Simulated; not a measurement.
# WS2 (2H monolayer): band gap by G0W0 on LDA

Wanted: the gap of WS2 (2H monolayer) with a many-body correction, and the time that it takes.

Method: LDA, then G0W0 on it, plane waves, PAW.

**The experiments to reproduce.**

- Gap 2.27 eV: quasiparticle gap, capped by bilayer graphene, n=1 energy plus inferred exciton binding energy; reflectance contrast spectroscopy with empirical scaling; 70 K; monolayer (exfoliated monolayer covered with bilayer graphene) on fused silica (“Coulomb engineering of the bandgap and excitons in two-dimensional materials”, 2017, pmc:5418602).

- Gap 2.72 eV: quasiparticle gap from STS in WS2 area away from isolated Mo atoms; STS; 87 K; monolayer on graphite (“Microscopic basis for the band engineering of Mo1−xWxS2-based heterojunction”, 2015, pmc:4595798).

- Gap 2.14 eV: transport (quasiparticle) gap of monolayer from electron and hole threshold voltage difference; ionic liquid gated FET transport; 240 K; monolayer (exfoliated monolayer on SiO2/Si covered by DEME-TFSI ionic liquid) (“Mono- and Bilayer WS2 Light-Emitting Transistors”, 2014, arxiv:1403.7551).

- Gap 2.014 eV: optical gap, neutral exciton X emission (not the quasiparticle gap); photoluminescence, 532 nm excitation; 295 K; monolayer (exfoliated monolayer on SiO2/Si, in ambient) on SiO2/Si (“Room temperature multi-phonon upconversion photoluminescence in monolayer semiconductor WS2”, 2019, pmc:6328540).

- Gap 2.019 eV: optical gap, exciton PL peak after stabilisation in air; photoluminescence; 300 K; monolayer (passivated exfoliated monolayer after storage in air) on SiO2/Si (“Synchronized Photoluminescence and Electrical Mobility Enhancement in 2D WS2 through Sequence-Specific Chemical Passivation”, 2024, pmc:11673568).

This is a selection; 30 further reports are not listed.

## (1) The starting structure

The cell holds 3 atoms: 1 W and 2 S. Its edges and angles: a = 3.185 Å, b = 3.185 Å, c = 33.500 Å, α = 90.0°, β = 90.0°, γ = 120.0°. It derives from S2W1. Vacuum lies along c.

The start is a generated structure, not a measured one. Spin-orbit coupling is left out unless a step names it. The Coulomb interaction is cut off across the vacuum.

The logs state that the PAW files were generated under PBE.

## (2) Relaxation

The structure is relaxed first.

This step: DFT, LDA, plane waves, PAW; PAW set soft_1.

input.yaml reads:

```yaml
crystal:
  lattice:
    - [3.185, 0.0, 0.0]
    - [-1.5925, 2.7582909111, 0.0]
    - [0.0, 0.0, 33.5]
  atoms:
    - { symbol: W, position: [0.3333333333, 0.6666666667, 0.5] }
    - { symbol: S, position: [0.6666666667, 0.3333333333, 0.5468656717] }
    - { symbol: S, position: [0.6666666667, 0.3333333333, 0.4531343283] }
  periodic: [true, true, false]
kpoints:
  mp_grid: { grid: [9, 9, 1] }
hamiltonian:
  xc: lda
  pseudopotentials: { kind: paw, paw: { folder: soft_1 }, xc_functional: pbe }
scf:
  occupations: { method: fermi_dirac, width: 0.02 }
relax:
  f_tol: 0.01
  max_steps: 100
  cell: {}
```

Launch:

```bash
$ dft run input.yaml --threads 2 --pin off --max-ram 92160MiB --backend cuda --events-out ev --progress --plain --runs-dir out --devices 1 --max-vram 13GiB
```

Numbers of over 12 decimals in the logs are rounded to 6 here.

Log:

```text
GPUs: using 1 of 1 available (devices: 1).
Engine: dft, x86_64-unknown-linux-gnu
Pseudopotentials: kind: paw
Pseudopotential: W, paw, valence charge 14, recommended cutoff 420 eV (normal), soft_1/W.paw
Pseudopotential: S, paw, valence charge 6, recommended cutoff 420 eV (normal), soft_1/S.paw
Functional definition: SPW92
  exchange = slater_x
  correlation = pw_c
device memory: the entry about to start is reckoned to put 1.4 GiB on a device that reports 58.6 GiB free (of which the cap on the GPU budget leaves the run 13.0 GiB)
GPU FFT provider: cuFFT
GPU libraries: cuBLAS 13.8.2, cuFFT 12.4.0, cuSOLVER 12.3.4
Crystal: 3 atoms, lattice volume = 294.303 Å³
Basis set: ecut = 420 eV, 5787 PW (Γ)
Bands: 17, of which v1, the nominal top of the filled ones, is band 13 counted from 1 (12 counted from 0)
Symmetry: 12 space group operations
Space group: P-6m2 (ITA 187), of the structure as read, at distance tolerance 6.7e-5 Å
k-points: 12 of 81 (time reversal used)
Non-local potential: W, projectors of the file, l = 0: 3, l = 1: 2, l = 2: 2, l = 3: 1
Non-local potential: S, projectors of the file, l = 0: 2, l = 1: 2, l = 2: 1
PAW form: soft (Blöchl's): semilocal exchange-correlation on the pseudo side does not see the compensation charge
PAW frozen core: W, regenerated for the run's functional, and the local potential with it (the file was generated under x = pbe(κ = 0.804, μ = 0.219515), c = pbe(β = 0.066725))
PAW frozen core: S, regenerated for the run's functional, and the local potential with it (the file was generated under x = pbe(κ = 0.804, μ = 0.219515), c = pbe(β = 0.066725))
PAW one-centre angular grid: W, 590 points (default); XC on 64 Gauss nodes
PAW one-centre angular grid: S, 110 points (default); XC on 64 Gauss nodes
Initial density: superposition of atomic densities (neutral atoms: chi_scale 0, normalization atom)
Initial wavefunctions: pseudopotential atomic-orbital guess
GPU buffer pool allocated for 129600 grid points (all kernels)
GPU transforms: local potential and band sums: pruned to the plane-wave sphere, on 24×24×225
Functional: x = slater, c = lda
SCF iter   1: F=—  HF=-11872.812886 eV  |F-HF|=—  |Δ(HF+E_count)|=         —  Δρ=1.90e-2  dr2=1.26e0  ethr=3.10e-3  ⟨swp⟩=19.8  Hψ=2464  notcnv=0
preconditioner: auto → Resta (q_TF=auto, 1.821 Å⁻¹)  ε∞=2.1  [insulator: Δε(μ)=1.681 eV  Ē_g=8.912 eV  σ=0.020 eV  W_gap=1.00  n_scr=18 (ndim 8)  ℏωp=9.2 eV  f_vac=0.782  D(μ)=0.00/eV (n_scr^D=0)  ε∞_Penn≈2.1  vacuum switching on, ρ_ref=5.8e-3 e/Å³]
SCF iter   2: F=—  HF=-11872.412894 eV  |F-HF|=—  |Δ(HF+E_count)|=   4.00e-1  Δρ=7.53e-3  dr2=1.97e-1  ethr=3.10e-3  ⟨swp⟩=3.8  Hψ=573  notcnv=0
SCF iter   3: F=—  HF=-11872.396980 eV  |F-HF|=—  |Δ(HF+E_count)|=   1.59e-2  Δρ=5.12e-3  dr2=1.82e-1  ethr=7.57e-4  ⟨swp⟩=4.3  Hψ=506  notcnv=0
SCF iter   4: F=—  HF=-11872.365786 eV  |F-HF|=—  |Δ(HF+E_count)|=   3.12e-2  Δρ=1.79e-3  dr2=5.59e-3  ethr=6.99e-4  ⟨swp⟩=3.5  Hψ=432  notcnv=0
SCF iter   5: F=—  HF=-11872.365984 eV  |F-HF|=—  |Δ(HF+E_count)|=   1.98e-4  Δρ=4.85e-4  dr2=1.32e-3  ethr=2.15e-5  ⟨swp⟩=3.5  Hψ=544  notcnv=0
SCF iter   6: F=—  HF=-11872.365772 eV  |F-HF|=—  |Δ(HF+E_count)|=   2.12e-4  Δρ=1.19e-4  dr2=2.15e-5  ethr=5.08e-6  ⟨swp⟩=2.9  Hψ=364  notcnv=0
SCF iter   7: F=—  HF=-11872.365894 eV  |F-HF|=—  |Δ(HF+E_count)|=   1.22e-4  Δρ=3.42e-5  dr2=3.30e-6  ethr=8.28e-8  ⟨swp⟩=3.3  Hψ=485  notcnv=0
SCF iter   8: F=—  HF=-11872.365893 eV  |F-HF|=—  |Δ(HF+E_count)|=   8.25e-7  Δρ=1.04e-5  dr2=6.56e-7  ethr=1.27e-8  ⟨swp⟩=2.8  Hψ=385  notcnv=0
SCF iter   9: F=—  HF=-11872.365893 eV  |F-HF|=—  |Δ(HF+E_count)|=   9.63e-8  Δρ=4.17e-6  dr2=1.08e-7  ethr=2.52e-9  ⟨swp⟩=2.6  Hψ=342  notcnv=0
SCF iter  10: F=-11872.365893 eV  HF=-11872.365893 eV  |F-HF|=9.88e-10  |Δ(HF+E_count)|=   1.02e-8  Δρ=6.22e-7  dr2=1.27e-9  ethr=3.85e-10  ⟨swp⟩=7.2  Hψ=959  notcnv=0
SCF 1 converged in 10 iterations: F = -11872.365893 eV  dr2 = 1.27e-9
  greatest PAW one-centre occupation: 0.999 electrons in one spin orbital (limit 2), on the W atom at site 0 (counted from 0), in its partial waves of l = 0
relax step   1: F+E_penalty+E_count = -11872.36589297 eV  Δ(F+E_penalty+E_count) = +0.000e0 eV  max|allowed force component| = 6.124e-1 eV/Å  Δτ_max = 0.0000 Å  P = -4.627 N/m  Ω = 294.303 Å³  fix = [c, alpha, beta]  reactions: c -0.000 N/m  (10 SCF iters, dr2 threshold 1.00e-7 eV, accepted)
[...]
relax step   2: F+E_penalty+E_count = -11872.41866223 eV  Δ(F+E_penalty+E_count) = -5.277e-2 eV  max|allowed force component| = 1.415e-1 eV/Å  Δτ_max = 0.0115 Å  P = +1.086 N/m  Ω = 281.203 Å³  energy of the carried Pulay correction = +8.577e-4 eV  fix = [c, alpha, beta]  reactions: c +0.000 N/m  (7 SCF iters, dr2 threshold 3.00e-7 eV, accepted)
[...]
relax step   3: F+E_penalty+E_count = -11872.42102123 eV  Δ(F+E_penalty+E_count) = -2.359e-3 eV  max|allowed force component| = 1.090e-2 eV/Å  Δτ_max = 0.0022 Å  P = -0.086 N/m  Ω = 283.616 Å³  energy of the carried Pulay correction = +6.968e-4 eV  fix = [c, alpha, beta]  reactions: c -0.000 N/m  (6 SCF iters, dr2 threshold 3.00e-7 eV, accepted)
[...]
relax step   4: F+E_penalty+E_count = -11872.42104811 eV  Δ(F+E_penalty+E_count) = -2.688e-5 eV  max|allowed force component| = 3.412e-3 eV/Å  Δτ_max = 0.0003 Å  P = +0.005 N/m  Ω = 283.443 Å³  energy of the carried Pulay correction = +7.083e-4 eV  fix = [c, alpha, beta]  reactions: c +0.000 N/m  (5 SCF iters, dr2 threshold 1.06e-8 eV, accepted)
[...]
relax step   5: F+E_penalty+E_count = -11872.42038920 eV  Δ(F+E_penalty+E_count) = +6.589e-4 eV  max|allowed force component| = 3.599e-3 eV/Å  Δτ_max = 0.0000 Å  P = +0.000 N/m  Ω = 283.443 Å³  fix = [c, alpha, beta]  reactions: c +0.000 N/m  stress off target by 4.50e-5 N/m on what of the cell is left free  SCF on the basis re-selected at this cell (its energy is not comparable with the rows above)  (7 SCF iters)
basis re-selected at this cell: Δ(F+E_penalty+E_count) = +6.589e-4 eV, ΔP = -0.005 N/m vs the last step (what re-selecting the basis moved, of the pressure what is left beyond the Pulay correction that the steps carried, after the strain that the cell walked since its last selection, with what the two solves' SCF thresholds leave and, on support functions, any second-order correction that the steps lacked; it is no m [...]
SCF converged after 7 iterations
Free energy (F): -11872.420389 eV
Harris-Foulkes:  -11872.420389 eV  (|F-HF|=4.37e-11)
Internal energy: -11872.420389 eV  (E = F + TS)
E sigma→0 (E₀):  -11872.420389 eV
Fermi energy:    -4.951717 eV
--- Per-component energies (eV) ---
  E_band       = -628.349325
  E_kinetic    = 638.061011
  E_local      = -51765.048266  (includes V_loc(G=0)·N_el)
  E_nonlocal   = 51.940510
  E_hartree    = 25516.930044
  E_xc         = -443.634164
  E_vxc        = -399.176092  (∫ρ·V_xc dr)
  E_paw        = -9478.432386  (= ΣΔE_a)
  E_vpaw       = -187.986385  (= ΣTr[D̂ρ^β])
  E_aug_tail   = 0.000151  (compensation charges beyond the density's cutoff)
  E_ewald      = 23607.173067
  E_core_change = 0.589645  (= ΣΔE_core)
  E_smearing   = -0.000000  (= −TS)
  E_closure    = 0.000000  (closes the sum)
  Σ components = -11872.420389   (vs F -11872.420389, Δ=0.00e0)
--- Forces (eV/Å), atoms counted from 1 ---
  atom   1  W      0.00000000     0.00000000     0.00000000
  atom   2  S      0.00000000     0.00000000     0.00359933
  atom   3  S      0.00000000     0.00000000    -0.00359933
  max |Σ_I F_I| component: 9.37e-17 eV/Å
--- 2D stress c σ (N/m, compression-positive) ---
        0.000045      -0.000000      -0.000000
        0.000000       0.000045       0.000000
       -0.000000       0.000000       0.000000
  P = ½ c Tr σ = 0.0000 N/m
--- Band table (eV; the first three rows and the last of 12) ---
  k-point 0: bands = [... 9 lower, -8.1459, -7.5043, -7.5043, -6.0993, -2.8920, -2.8920, -2.6974, -2.6974]
  k-point 1: bands = [... 9 lower, -8.5999, -7.8300, -7.2641, -6.1881, -3.2208, -3.0494, -2.8896, -2.5074]
  k-point 2: bands = [... 9 lower, -8.4790, -8.0435, -7.4653, -6.6931, -3.6480, -3.2029, -2.8096, -1.7778]
  k-point 11: bands = [... 9 lower, -9.8086, -9.2478, -8.3241, -5.9449, -3.9583, -2.6471, -1.7030, -0.0555]
--- Relaxed structure (4 steps of the walk, 4 accepted, 1 SCFs on fresh bases) ---
  F+E_penalty+E_count = -11872.42038920 eV   max|allowed force component| = 3.599e-3 eV/Å   (the final SCF, on the basis selected at the relaxed cell)
  cell:  # Å, volume = 283.4427 Å³
    - [3.125683, -3.2927446486711502e-18, 0]
    - [-1.562842, 2.706921, 0]
    - [0, 0, 33.5]
  atoms:
    - { symbol: W, position: [0.333333, 0.666667, 0.500000] }
    - { symbol: S, position: [0.666667, 0.333333, 0.546579] }
    - { symbol: S, position: [0.666667, 0.333333, 0.453421] }
```

Run time: 9.1 s. Hardware: 1 × NVIDIA H100 80GB HBM3 (shared by 6 runs) with 2 threads of AMD EPYC 7R13 (Zen 3), shared host; peak memory 0.94 GiB; 7.6 s of CPU time.

Step by step:

```csv
step,energy less that of the first step (eV),largest force component (eV/Å),volume (Å³)
1,0.0000,0.6124,294.30
2,-0.0528,0.1415,281.20
3,-0.0551,0.0109,283.62
4,-0.0552,0.0034,283.44
5*,-0.0545,0.0036,283.44
```

Relaxation steps marked * repeat the geometry before them on a plane-wave basis chosen anew for their cell, so energy and pressure can jump there.

Forces are held to the 12 operations that the run works with; a distortion that breaks them can't arise in this run.

```csv
cell as run,before,after,change
a (Å),3.185,3.126,-1.9 %
b (Å),3.185,3.126,-1.9 %
```

Final coordinates:

```xyz
3
Lattice="3.1257 0.0000 0.0000 -1.5628 2.7069 0.0000 0.0000 0.0000 33.5000" Properties=species:S:1:pos:R:3
W     0.0000    1.8046   16.7500
S     1.5628    0.9023   18.3104
S     1.5628    0.9023   15.1896
```

The program's warnings for this run: band table not solved further.

## (3) The LDA band structure

Levels along a band path and on the mesh show where this functional puts the band edges.

The cell differs from the one that the last finished run ended in (c 33.500 → 29.400 Å).

input.yaml reads:

```yaml
crystal:
  lattice:
    - [3.1256831857, 0.0, 0.0]
    - [-1.5628415929, 2.706921043, 0.0]
    - [0.0, 0.0, 29.4]
  atoms:
    - { symbol: W, position: [0.3333333333, 0.6666666667, 0.5] }
    - { symbol: S, position: [0.6666666667, 0.3333333333, 0.5530747806] }
    - { symbol: S, position: [0.6666666667, 0.3333333333, 0.4469252194] }
  periodic: [true, true, false]
kpoints:
  mp_grid: { grid: [9, 9, 1] }
  band_path:
    path:
      - [0, 0, 0]
      - [0.5, 0, 0]
      - [0.3333333333333, 0.3333333333333, 0]
      - [0, 0, 0]
    npoints: 10
hamiltonian:
  xc: lda
  pseudopotentials: { kind: paw, paw: { folder: soft_1 }, xc_functional: pbe }
scf:
  occupations: { method: fermi_dirac, width: 0.02 }
  n_extra_bands: 5
output:
  eigenvalues: true
  forces: true
  stress: true
  write_density: true
  write_potential: true
  elf: true
  volumetric_format: npy
```

Log:

```text
[...]
GPUs: using 1 of 1 available (devices: 1).
[...]
GPU FFT provider: cuFFT
GPU libraries: cuBLAS 13.8.2, cuFFT 12.4.0, cuSOLVER 12.3.4
Crystal: 3 atoms, lattice volume = 248.753 Å³
Basis set: ecut = 420 eV, 4815 PW (Γ)
Bands: 18, of which v1, the nominal top of the filled ones, is band 13 counted from 1 (12 counted from 0)
Symmetry: 12 space group operations
[...]
k-points: 12 of 81 (time reversal used)
[...]
GPU buffer pool allocated for 115200 grid points (all kernels)
[...]
SCF iter   1: F=—  HF=-11872.892751 eV  |F-HF|=—  |Δ(HF+E_count)|=         —  Δρ=2.04e-2  dr2=1.31e0  ethr=3.10e-3  ⟨swp⟩=19.8  Hψ=2639  notcnv=0
[...]
SCF iter   9: F=-11872.420381 eV  HF=-11872.420381 eV  |F-HF|=4.20e-9  |Δ(HF+E_count)|=   8.40e-8  Δρ=2.04e-6  dr2=7.42e-9  ethr=3.85e-10  ⟨swp⟩=29.7  Hψ=2774  notcnv=0
SCF 1 converged in 9 iterations: F = -11872.420381 eV  dr2 = 7.42e-9
[...]
NSCF: frozen V_eff on 31 k-points, pencils in batches of 32, up to order 80
WARN: The output density's exchange-correlation potential varies sharply where the density is thin. Do not read a vacuum level from v_tot or v_xc, or from such a field of the output density. On a cell that repeats whose density bears no net charge and no dipole along the vacuum's axis use v_es (v_loc + v_h of the components); under efield.dipole_correction with no amplitude use v_es + v_field, which holds any externa [...]
SCF converged after 9 iterations
Free energy (F): -11872.420381 eV
[...]
Internal energy: -11872.420381 eV  (E = F + TS)
E sigma→0 (E₀):  -11872.420381 eV
Fermi energy:    -4.951645 eV
[...]
--- Forces (eV/Å), atoms counted from 1 ---
  atom   1  W      0.00000000     0.00000000     0.00000000
  atom   2  S      0.00000000    -0.00000000     0.00411744
  atom   3  S      0.00000000    -0.00000000    -0.00411744
  max |Σ_I F_I| component: 9.71e-17 eV/Å
--- 2D stress c σ (N/m, compression-positive) ---
        0.000040       0.000000       0.000000
        0.000000       0.000040       0.000000
        0.000000       0.000000       0.000000
  P = ½ c Tr σ = 0.0000 N/m
--- Band table (eV; the first three rows and the last of 12) ---
  k-point 0: bands = [... 9 lower, -8.1458, -7.5042, -7.5042, -6.0993, -2.8920, -2.8920, -2.6973, -2.6973, ... 1 higher]
  k-point 1: bands = [... 9 lower, -8.5999, -7.8299, -7.2640, -6.1880, -3.2207, -3.0494, -2.8895, -2.5073, ... 1 higher]
  k-point 2: bands = [... 9 lower, -8.4790, -8.0434, -7.4652, -6.6931, -3.6480, -3.2028, -2.8096, -1.7777, ... 1 higher]
  k-point 11: bands = [... 9 lower, -9.8085, -9.2477, -8.3240, -5.9448, -3.9582, -2.6470, -1.7030, -0.0554, ... 1 higher]
```

Wall time 8.8 s (1 × NVIDIA H100 80GB HBM3 (shared by 6 runs) with 2 threads); peak memory 0.93 GiB.

Numbers from this step:

* filled bands: 13
* gap: 1.987 eV
* valence top at: K
* conduction bottom at: K
* least direct gap: 1.987 eV
* cell height: 29.40 Å
* thickness between outer atoms: 3.121 Å
* ionisation potential (top face): 5.945 eV
* electron affinity (top face): 3.958 eV

Over mesh and path the gap is 1.987 eV, direct, at k = (0.333, 0.333, 0.000). The program's warnings for this run: xc potential rough in thin density.

The electronic bands at the labelled points (eV, zero at the top of the highest nominally filled band):

```csv
point,band 10,band 11,band 12,band 13,band 14,band 15,band 16,band 17
Γ,-2.20,-1.56,-1.56,-0.15,3.05,3.05,3.25,3.25
halfway,-2.69,-1.94,-1.63,-0.93,2.32,2.70,3.28,4.33
M,-3.46,-2.15,-1.12,-0.92,3.07,3.48,4.09,4.95
halfway,-3.51,-2.77,-2.15,-0.43,2.73,3.78,3.87,4.97
K,-3.86,-3.30,-2.38,0.00,1.99,3.30,4.24,5.89
halfway,-3.54,-2.25,-1.29,-0.89,2.02,2.93,3.08,4.78
Γ,-2.20,-1.56,-1.56,-0.15,3.05,3.05,3.25,3.25
```

ELF in the ca plane at fractional y = 0.333, with atoms of S within 0.2 Å of it. It is the smooth field of the valence electrons, not physical close to the nuclei.

Ten even steps from '0' (0.00) to '9' (0.94), each cell a mean:
```
00000000000000136888887322588888742000000000
00000000000001368996257523673489974100000000
00000000000001379994027523650189985200000000
00000000000000268997467423674589974100000000
00000000000000125788886322478888641000000000
00000000000000001234542232235543100000000000
00000000000000000001221243112110000000000000
00000000000000001345653222246553210000000000
```
Columns run along c (16.0 Å, from fractional 0.20 to 0.75 of the cell), rows up along a (3.1 Å). Atoms in or near the plane, at fractional coordinates: S at (0.55, 0.67), S at (0.45, 0.67).

Valence density in the ca plane at fractional y = 0.333, with atoms of S within 0.2 Å of it. It is the smooth field of the valence electrons, not physical close to the nuclei.

Values in units of 1e-1 e/Å³, 5 rows by 16 columns, each cell a mean:
```
0.0 0.0 0.0 0.0 0.0 0.2 3.7 9.4 5.1 5.1 9.4 3.7 0.2 0.0 0.0 0.0
0.0 0.0 0.0 0.0 0.0 0.2 6.3 7.5 5.9 5.9 7.5 6.3 0.2 0.0 0.0 0.0
0.0 0.0 0.0 0.0 0.0 0.2 3.7 9.3 5.2 5.2 9.3 3.7 0.2 0.0 0.0 0.0
0.0 0.0 0.0 0.0 0.0 0.1 0.9 3.1 5.5 5.5 3.1 0.9 0.1 0.0 0.0 0.0
0.0 0.0 0.0 0.0 0.0 0.1 0.8 2.9 5.3 5.3 2.9 0.8 0.1 0.0 0.0 0.0
```
Columns run along c (16.0 Å, from fractional 0.20 to 0.75 of the cell), rows up along a (3.1 Å). Atoms in or near the plane, at fractional coordinates: S at (0.55, 0.67), S at (0.45, 0.67).

[end of part 1 of 2]

[Paths, hosts, dates, memory and timing lines, banners, echoed tables and standing remarks are left out of the program output.]

[Logs are printed without paths, hosts, clocks, repeated set-up lines and the standing remarks that a program may print on its own settings, such as how far it seeks lower states.]

[Runs of the session that timed out or met a known fault of the program may be left out.]

[Cells called generated may have been cut or substituted from an entry of the Crystallography Open Database or the Materials Project.]

[Hosts, paths, dates, database ids (printed as entryN), source tags and the programs' standing remarks are cut or masked in the printed files.]
